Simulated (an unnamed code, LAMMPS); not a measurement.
# Force difference against the spacing of support functions in amorphous polythiophene with methane (capped chains of 6 units) at 500 K (125 atoms)

Density of this cell: 1.06 g/cm³. The cell holds 125 atoms: 57 C, 12 S and 56 H. Cell: a = 12.078 Å, b = 12.078 Å, c = 12.078 Å, α = 90.0°, β = 90.0°, γ = 90.0°. 2 polythiophene chains of 6 units with methyl end groups, 5 methane placed at random, at 1.06 g/cm³; overlaps pushed apart, then 20 ps at 800 K with MMFF94 bonds, angles, torsions, charges and radii (Halgren, J. Comput. Chem. 17, 490 (1996)) in harmonic and 12-6 forms. Snapshot after 30 ps at 500 K and fixed volume.

Calculated with the unnamed code: Kohn-Sham DFT, PBE+D4, PAW (set soft_2), localised support functions (medium), with the spacing typed; the reference is Kohn-Sham DFT, PBE+D4, PAW (set soft_2), plane waves, cutoff 750 eV, Γ point, gaussian smearing of 0.05 eV, with an r.m.s. force component of 1.19 eV/Å.

```
spacing (Å)  r.m.s. force difference (meV/Å)  time
      0.183                            0.388  55 s
      0.206                            0.434  40 s
      0.263                            3.596  27 s
      0.297                                ?     ?
      0.343                            66.81  22 s
      0.411                            696.2  21 s
```

**Question.** Fit a power law of the spacing to the rows given and interpolate to the withheld row.

Worked fit:

A power law y = A x^b is a line in u = ln x and v = ln y.

```
 u = ln x   v = ln y
 -1.69827  -0.946750
 -1.57988  -0.834711
 -1.33560    1.27982
 -1.07002    4.20185
-0.889162    6.54569
```

With n = 5: mean u = -1.31459, mean v = 2.04918, Σ(u − ū)² = 0.45883, Σ(u − ū)(v − v̄) = 4.3701. Slope b = 4.3701 / 0.45883 = 9.5245; intercept a = v̄ − b ū = 14.570.

At the withheld row u = -1.214, v = a + b u = 3.007, and y = exp(v).

Prediction at 0.297: 20.23 meV/Å. The run gave 3.723 meV/Å, so the fit is high by 17 meV/Å (443 % of the value).

The fitted exponent is 9.5. Between neighbouring rows, the withheld one included, the exponents are 0.95, 8.7, 0.29, 20 and 13, so one power law doesn't hold over the range: the values level off at a floor. Among the rows given, the largest relative miss of the fit is at 0.263, by 2.8 meV/Å (77 %).

Limits: The difference holds the reference's own basis error, which sets a floor under it.

Wall times in the study that this comes from, which may hold more runs than are used here (unnamed code, H56C57S12, 125 atoms, k-mesh 1×1×1), all on 8 threads of Intel Xeon Platinum 8259CL at 2.50GHz (Skylake/Cascade Lake), shared host:

| run | level | cutoff | runs | wall time |
| --- | --- | --- | --- | --- |
| SCF | PBE+D4 | 750 eV | 1 | 12 s |
| SCF (altered settings) | PBE+D4, medium-accuracy support functions | 420 eV | 3 | 21 to 29 s each |
| SCF | PBE+D4, medium-accuracy support functions | 420 eV | 3 | 27 to 55 s each |

[Logs are printed without paths, hosts, clocks, repeated set-up lines and the standing remarks that a program may print on its own settings, such as how far it seeks lower states.]

[Hosts, paths, dates, database ids (printed as entryN), source tags and the programs' standing remarks are cut or masked in the printed files.]

[The MMFF94 radii named for the starting cell were scaled by 0.96; in molecules described by MMFF94, hydrogen bound to N, O or S took a small fixed 12-6 site in their place.]
